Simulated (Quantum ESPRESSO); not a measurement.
# Sm2O3: which magnetic order is lowest

Does Sm2O3 prefer parallel or opposed moments, or none?

Method: PBE; plane waves with SSSP 1.3 efficiency PBE potentials, no spin-orbit coupling, in Quantum ESPRESSO 7.5.

## 1. Starting point

It takes space group P-3m1 (No. 164, trigonal). The conventional cell has a = 3.779 Å, b = 3.779 Å, c = 5.942 Å, α = 90.00°, β = 90.00°, γ = 120.00°. Nearest to Sm lie 7 O at 2.27 to 2.63 Å. Nearest to O lie 4 Sm at 2.27 to 2.36 Å. O has 6 Sm at 2.63 Å nearest. Farther neighbours and most contacts between anions are not listed.

Coordinates:

```cif
data_structure
_symmetry_space_group_name_H-M 'P-3m1'
_symmetry_Int_Tables_number 164
_cell_length_a 3.7787
_cell_length_b 3.7787
_cell_length_c 5.9423
_cell_angle_alpha 90.000
_cell_angle_beta 90.000
_cell_angle_gamma 120.000
_cell_volume 73.48
loop_
_atom_site_label
_atom_site_type_symbol
_atom_site_symmetry_multiplicity
_atom_site_Wyckoff_symbol
_atom_site_fract_x
_atom_site_fract_y
_atom_site_fract_z
_atom_site_occupancy
Sm1 Sm 2 d 0.66667 0.33333 0.75159 1
O1 O 2 d 0.66667 0.33333 0.35459 1
O2 O 1 a 0.00000 0.00000 0.00000 1
```

The cell comes from Materials Project 2023-11-01, a database of computed structures, and need not be the stable phase.

## 2. Run 1 (ferro ++)

The signs are those of the starting moments on the seeded atoms, the atoms that are given a moment.

ASE passes magmoms on as starting_magnetization. pw.x reads values of 1 or more as Bohr magnetons; where all are smaller, it reads them as fractions of the valence charge.

The input, pw.py:

```python
from ase import Atoms
from ase.calculators.espresso import Espresso, EspressoProfile

atoms = Atoms(['Sm', 'Sm', 'O', 'O', 'O'],
    cell=[[3.77872254, 0.0, 0.0],
         [-1.88936127, 3.27246971, 0.0],
         [0.0, 0.0, 5.94231147]],
    scaled_positions=[[0.66666667, 0.33333333, 0.75159485],
         [0.33333333, 0.66666667, 0.24840515],
         [0.66666667, 0.33333333, 0.35458589],
         [0.33333333, 0.66666667, 0.64541411],
         [0.0, 0.0, 0.0]],
    pbc=True,
    magmoms=[5.0, 5.0, 0.0, 0.0, 0.0])
input_data = {
    'control': {'calculation': 'scf', 'prefix': 'pwscf', 'outdir': './tmp', 'disk_io': 'nowf', 'tprnfor': True, 'tstress': True},
    'system': {'ecutwfc': 55.0, 'ecutrho': 440.0, 'nbnd': 39, 'occupations': 'smearing', 'smearing': 'fd', 'degauss': 0.00367493, 'nspin': 2},
    'electrons': {'conv_thr': 1e-08, 'electron_maxstep': 150, 'mixing_beta': 0.3},
}
atoms.calc = Espresso(
    profile=EspressoProfile(command='mpirun -n 2 pw.x -nk 2', pseudo_dir='pseudo'),
    pseudopotentials={'O': 'O.pbe-n-kjpaw_psl.0.1.UPF', 'Sm': 'Sm.paw.z_16.atompaw.wentzcovitch.v1.2.upf'},
    input_data=input_data,
    kpts=(6, 6, 6),
    koffset=(0, 0, 0))
atoms.get_potential_energy()
energy = atoms.calc.results['free_energy']
print(f'free energy: {energy:.6f} eV')
print('site moments (muB):', atoms.get_magnetic_moments().round(3))
```

The input, espresso.pwi:

```
&CONTROL
   calculation      = 'scf'
   tstress          = .true.
   tprnfor          = .true.
   outdir           = './tmp'
   prefix           = 'pwscf'
   disk_io          = 'nowf'
   pseudo_dir       = 'pseudo'
/
&SYSTEM
   nbnd             = 39
   ecutwfc          = 55.0
   ecutrho          = 440.0
   occupations      = 'smearing'
   degauss          = 0.00367493
   smearing         = 'fd'
   nspin            = 2
   starting_magnetization(1) = 5.0
   starting_magnetization(2) = 0.0
   ntyp             = 2
   nat              = 5
   ibrav            = 0
/
&ELECTRONS
   electron_maxstep = 150
   conv_thr         = 1e-08
   mixing_beta      = 0.3
/
&IONS
/
&CELL
/
&FCP
/
&RISM
/
ATOMIC_SPECIES
Sm  150.36 Sm.paw.z_16.atompaw.wentzcovitch.v1.2.upf
O  15.999 O.pbe-n-kjpaw_psl.0.1.UPF

K_POINTS automatic
6 6 6  0 0 0

CELL_PARAMETERS angstrom
3.77872254000000 0.00000000000000 0.00000000000000
-1.88936127000000 3.27246971000000 0.00000000000000
0.00000000000000 0.00000000000000 5.94231147000000

ATOMIC_POSITIONS angstrom
Sm  1.8893612889 1.0908232258 4.4662106979  
Sm  -0.0000000189 2.1816464842 1.4761007721  
O  1.8893612889 1.0908232258 2.1070598012  
O  -0.0000000189 2.1816464842 3.8352516688  
O  0.0000000000 0.0000000000 0.0000000000
```

On the command line:

```
OMP_NUM_THREADS=1 python3 pw.py > pw.log
```

Output:

```text
free energy: -18154.206491 eV
site moments (muB): [ 4.925  4.925 -0.109 -0.109 -0.133]

--- espresso.pwo ---
Program PWSCF v.7.5 starts

Warning: card &CELL ignored
Warning: card &FCP ignored
Warning: card &RISM ignored

     file Sm.paw.z_16.atompaw.wentzcovitch.v1.2.upf: wavefunction(s)  6S 0P 5D 0D 4F 0F renormalized
     file O.pbe-n-kjpaw_psl.0.1.UPF: wavefunction(s)  2P renormalized
     Message from routine setup:
     using ibrav=0 with symmetry is DISCOURAGED, use correct ibrav instead

     K-points division:     npool     =       2
     Subspace diagonalization in iterative solution of the eigenvalue problem:

     G-vector sticks info
     --------------------
     sticks:   dense  smooth     PW     G-vecs:    dense   smooth      PW
     Sum        1531     769    235                77277    27365    4379

     Using Slab Decomposition

     bravais-lattice index     =            0
     lattice parameter (alat)  =       7.1408  a.u.
     unit-cell volume          =     495.8755 (a.u.)^3
     number of atoms/cell      =            5
     number of atomic types    =            2
     number of electrons       =        50.00
     number of Kohn-Sham states=           39
     kinetic-energy cutoff     =      55.0000  Ry
     charge density cutoff     =     440.0000  Ry
     scf convergence threshold =      1.0E-08
     mixing beta               =       0.3000
     number of iterations used =            8  plain     mixing
     Exchange-correlation= SLA  PW   PBX  PBC
                           (   1   4   3   4   0   0   0)

     celldm(1)=   7.140751  celldm(2)=   0.000000  celldm(3)=   0.000000
     celldm(4)=   0.000000  celldm(5)=   0.000000  celldm(6)=   0.000000

     crystal axes: (cart. coord. in units of alat)
               a(1) = (   1.000000   0.000000   0.000000 )
               a(2) = (  -0.500000   0.866025   0.000000 )
               a(3) = (   0.000000   0.000000   1.572572 )

     reciprocal axes: (cart. coord. in units 2 pi/alat)
               b(1) = (  1.000000  0.577350 -0.000000 )
               b(2) = (  0.000000  1.154701  0.000000 )
               b(3) = (  0.000000 -0.000000  0.635901 )

     PseudoPot. # 1 for Sm read from file:
     Sm.paw.z_16.atompaw.wentzcovitch.v1.2.upf
     Pseudo is Projector augmented-wave + core cor, Zval = 16.0
     Generated using ATOMPAW code
     Shape of augmentation charge: BESSEL
     Using radial grid of 1107 points,  8 beta functions with:
                l(1) =   0
                l(2) =   0
                l(3) =   1
                l(4) =   1
                l(5) =   2
                l(6) =   2
                l(7) =   3
                l(8) =   3
     Q(r) pseudized with 0 coefficients

     PseudoPot. # 2 for O  read from file:
     O.pbe-n-kjpaw_psl.0.1.UPF
     Pseudo is Projector augmented-wave + core cor, Zval =  6.0
     Generated using "atomic" code by A. Dal Corso  v.5.0.99 svn rev. 10869
     Shape of augmentation charge: BESSEL
     Using radial grid of 1095 points,  4 beta functions with:
                l(1) =   0
                l(2) =   0
                l(3) =   1
                l(4) =   1
     Q(r) pseudized with 0 coefficients

     atomic species   valence    mass     pseudopotential
     Sm               16.00   150.36000     Sm( 1.00)
     O                 6.00    15.99900     O ( 1.00)

     Starting magnetic structure
     atomic species   magnetization
     Sm              0.312
     O               0.000

     12 Sym. Ops., with inversion, found

   Cartesian axes

     site n.     atom                  positions (alat units)
         1        Sm     tau(   1) = (   0.5000000   0.2886751   1.1819367  )
         2        Sm     tau(   2) = (  -0.0000000   0.5773503   0.3906349  )
         3        O      tau(   3) = (   0.5000000   0.2886751   0.5576117  )
         4        O      tau(   4) = (  -0.0000000   0.5773503   1.0149599  )
         5        O      tau(   5) = (   0.0000000   0.0000000   0.0000000  )

     number of k points=    34  Fermi-Dirac smearing, width (Ry)=  0.0037
                       cart. coord. in units 2pi/alat
        k(    1) = (   0.0000000   0.0000000   0.0000000), wk =   0.0046296
        k(    2) = (   0.0000000   0.0000000   0.1059835), wk =   0.0092593
        k(    3) = (   0.0000000   0.0000000   0.2119670), wk =   0.0092593
        k(    4) = (   0.0000000   0.0000000  -0.3179506), wk =   0.0046296
        k(    5) = (   0.0000000   0.1924501   0.0000000), wk =   0.0277778
        [... 29 further k-points ...]

     Dense  grid:    77277 G-vectors     FFT dimensions: (  48,  48,  75)

     Smooth grid:    27365 G-vectors     FFT dimensions: (  36,  36,  54)

     Generating pointlists ...
     new r_m :   0.2479 (alat units)  1.7703 (a.u.) for type    1
     new r_m :   0.2479 (alat units)  1.7703 (a.u.) for type    2

     Initial potential from superposition of free atoms

     starting charge      49.9888, renormalised to      50.0000
     Starting wfcs are   76 randomized atomic wfcs
     Checking if some PAW data can be deallocated...

     Self-consistent Calculation

     iteration #  1     ecut=    55.00 Ry     beta= 0.30
     Davidson diagonalization with overlap
     ethr =  1.00E-02,  avg # of iterations =  2.1

     total energy              =   -1333.77700507 Ry
     estimated scf accuracy    <       1.78204326 Ry

     total magnetization       =    10.00 Bohr mag/cell
     absolute magnetization    =    10.40 Bohr mag/cell

     iteration #  2     ecut=    55.00 Ry     beta= 0.30
     Davidson diagonalization with overlap
     ethr =  3.56E-03,  avg # of iterations =  2.0

     total energy              =   -1333.90525658 Ry
     estimated scf accuracy    <       1.34257160 Ry

     total magnetization       =    10.08 Bohr mag/cell
     absolute magnetization    =    12.59 Bohr mag/cell

     iteration #  3     ecut=    55.00 Ry     beta= 0.30
     Davidson diagonalization with overlap
     ethr =  2.69E-03,  avg # of iterations =  1.0

     total energy              =   -1334.22953735 Ry
     estimated scf accuracy    <       0.26751154 Ry

     total magnetization       =    10.00 Bohr mag/cell
     absolute magnetization    =    10.63 Bohr mag/cell

     [... further iterations left out ...]

     iteration # 35     ecut=    55.00 Ry     beta= 0.30
     Davidson diagonalization with overlap
     ethr =  3.25E-10,  avg # of iterations =  2.1

     total energy              =   -1334.30967956 Ry
     estimated scf accuracy    <       0.00000013 Ry

     total magnetization       =    10.00 Bohr mag/cell
     absolute magnetization    =    10.72 Bohr mag/cell

     iteration # 36     ecut=    55.00 Ry     beta= 0.30
     Davidson diagonalization with overlap
     ethr =  2.67E-10,  avg # of iterations =  2.4

     total energy              =   -1334.30968117 Ry
     estimated scf accuracy    <       0.00000008 Ry

     total magnetization       =    10.00 Bohr mag/cell
     absolute magnetization    =    10.72 Bohr mag/cell

     iteration # 37     ecut=    55.00 Ry     beta= 0.30
     Davidson diagonalization with overlap
     ethr =  1.55E-10,  avg # of iterations =  3.2

     total energy              =   -1334.30968222 Ry
     estimated scf accuracy    <       0.00000001 Ry

     total magnetization       =    10.00 Bohr mag/cell
     absolute magnetization    =    10.72 Bohr mag/cell

     iteration # 38     ecut=    55.00 Ry     beta= 0.30
     Davidson diagonalization with overlap
     ethr =  2.66E-11,  avg # of iterations =  4.8

     Magnetic moment per site  (integrated on atomic sphere of radius R)
     atom   1 (R=0.248)  charge= 11.5541  magn=  4.9254
     atom   2 (R=0.248)  charge= 11.5541  magn=  4.9254
     atom   3 (R=0.248)  charge=  6.1029  magn= -0.1089
     atom   4 (R=0.248)  charge=  6.1029  magn= -0.1089
     atom   5 (R=0.248)  charge=  5.9311  magn= -0.1334

     End of self-consistent calculation

     [... lines left out ...]
     the Fermi energy is    12.2828 ev

!    total energy              =   -1334.30968311 Ry
     total all-electron energy =     -1660.850360 Ry
     estimated scf accuracy    <          1.7E-09 Ry
     smearing contrib. (-TS)   =      -0.00658069 Ry
     internal energy E=F+TS    =   -1334.30310242 Ry

     The total energy is F=E-TS. E is the sum of the following terms:
     one-electron contribution =     -99.85568675 Ry
     hartree contribution      =      95.27721119 Ry
     xc contribution           =     -59.92939918 Ry
     ewald contribution        =    -343.07442627 Ry
     one-center paw contrib.   =    -926.72080140 Ry

     total magnetization       =    10.00 Bohr mag/cell
     absolute magnetization    =    10.72 Bohr mag/cell

     convergence has been achieved in  38 iterations

     Forces acting on atoms (cartesian axes, Ry/au):

     atom    1 type  1   force =     0.00000000   -0.00000000    0.01733581
     atom    2 type  1   force =    -0.00000000    0.00000000   -0.01733581
     atom    3 type  2   force =     0.00000000   -0.00000000    0.00023587
     atom    4 type  2   force =    -0.00000000    0.00000000   -0.00023587
     atom    5 type  2   force =     0.00000000    0.00000000    0.00000000

     Total force =     0.024519     Total SCF correction =     0.000120

     Computing stress (Cartesian axis) and pressure

          total   stress  (Ry/bohr**3)                   (kbar)     P=       21.57
   0.00016856  -0.00000000   0.00000000           24.80       -0.00        0.00
  -0.00000000   0.00016856   0.00000000           -0.00       24.80        0.00
   0.00000000   0.00000000   0.00010281            0.00        0.00       15.12

=------------------------------------------------------------------------------=
   JOB DONE.
=------------------------------------------------------------------------------=
```

The job ended after 5.2 min (2 MPI ranks of Intel Xeon Platinum 8559C (Emerald Rapids), shared host; peak memory 1.1 GiB).

Spin moment in the atom's sphere by atom:

```tsv
atom	spin moment in the atom's sphere (μB)
Sm1	4.93
Sm2	4.93
O3	-0.11
O4	-0.11
O5	-0.13
```

Read from the output:

* smearing term TS: 0.08953 eV
* pressure: 2.157 GPa
* magnetization: 10 μB
* absolute magnetization: 10.72 μB
* final state: ferromagnetic

[end of part 1 of 2]

[Logs and program files are shortened in this print: banners, set-up blocks, solver, clock and traceback lines can be left out without a mark of their own.]

[Logs are printed without paths, hosts, clocks, repeated set-up lines and the standing remarks that a program may print on its own settings, such as how far it seeks lower states.]

[Hosts, paths, dates, database ids (printed as entryN), source tags and the programs' standing remarks are cut or masked in the printed files.]

[Where a cell is said to come from a database of computed structures, the database is the Materials Project.]
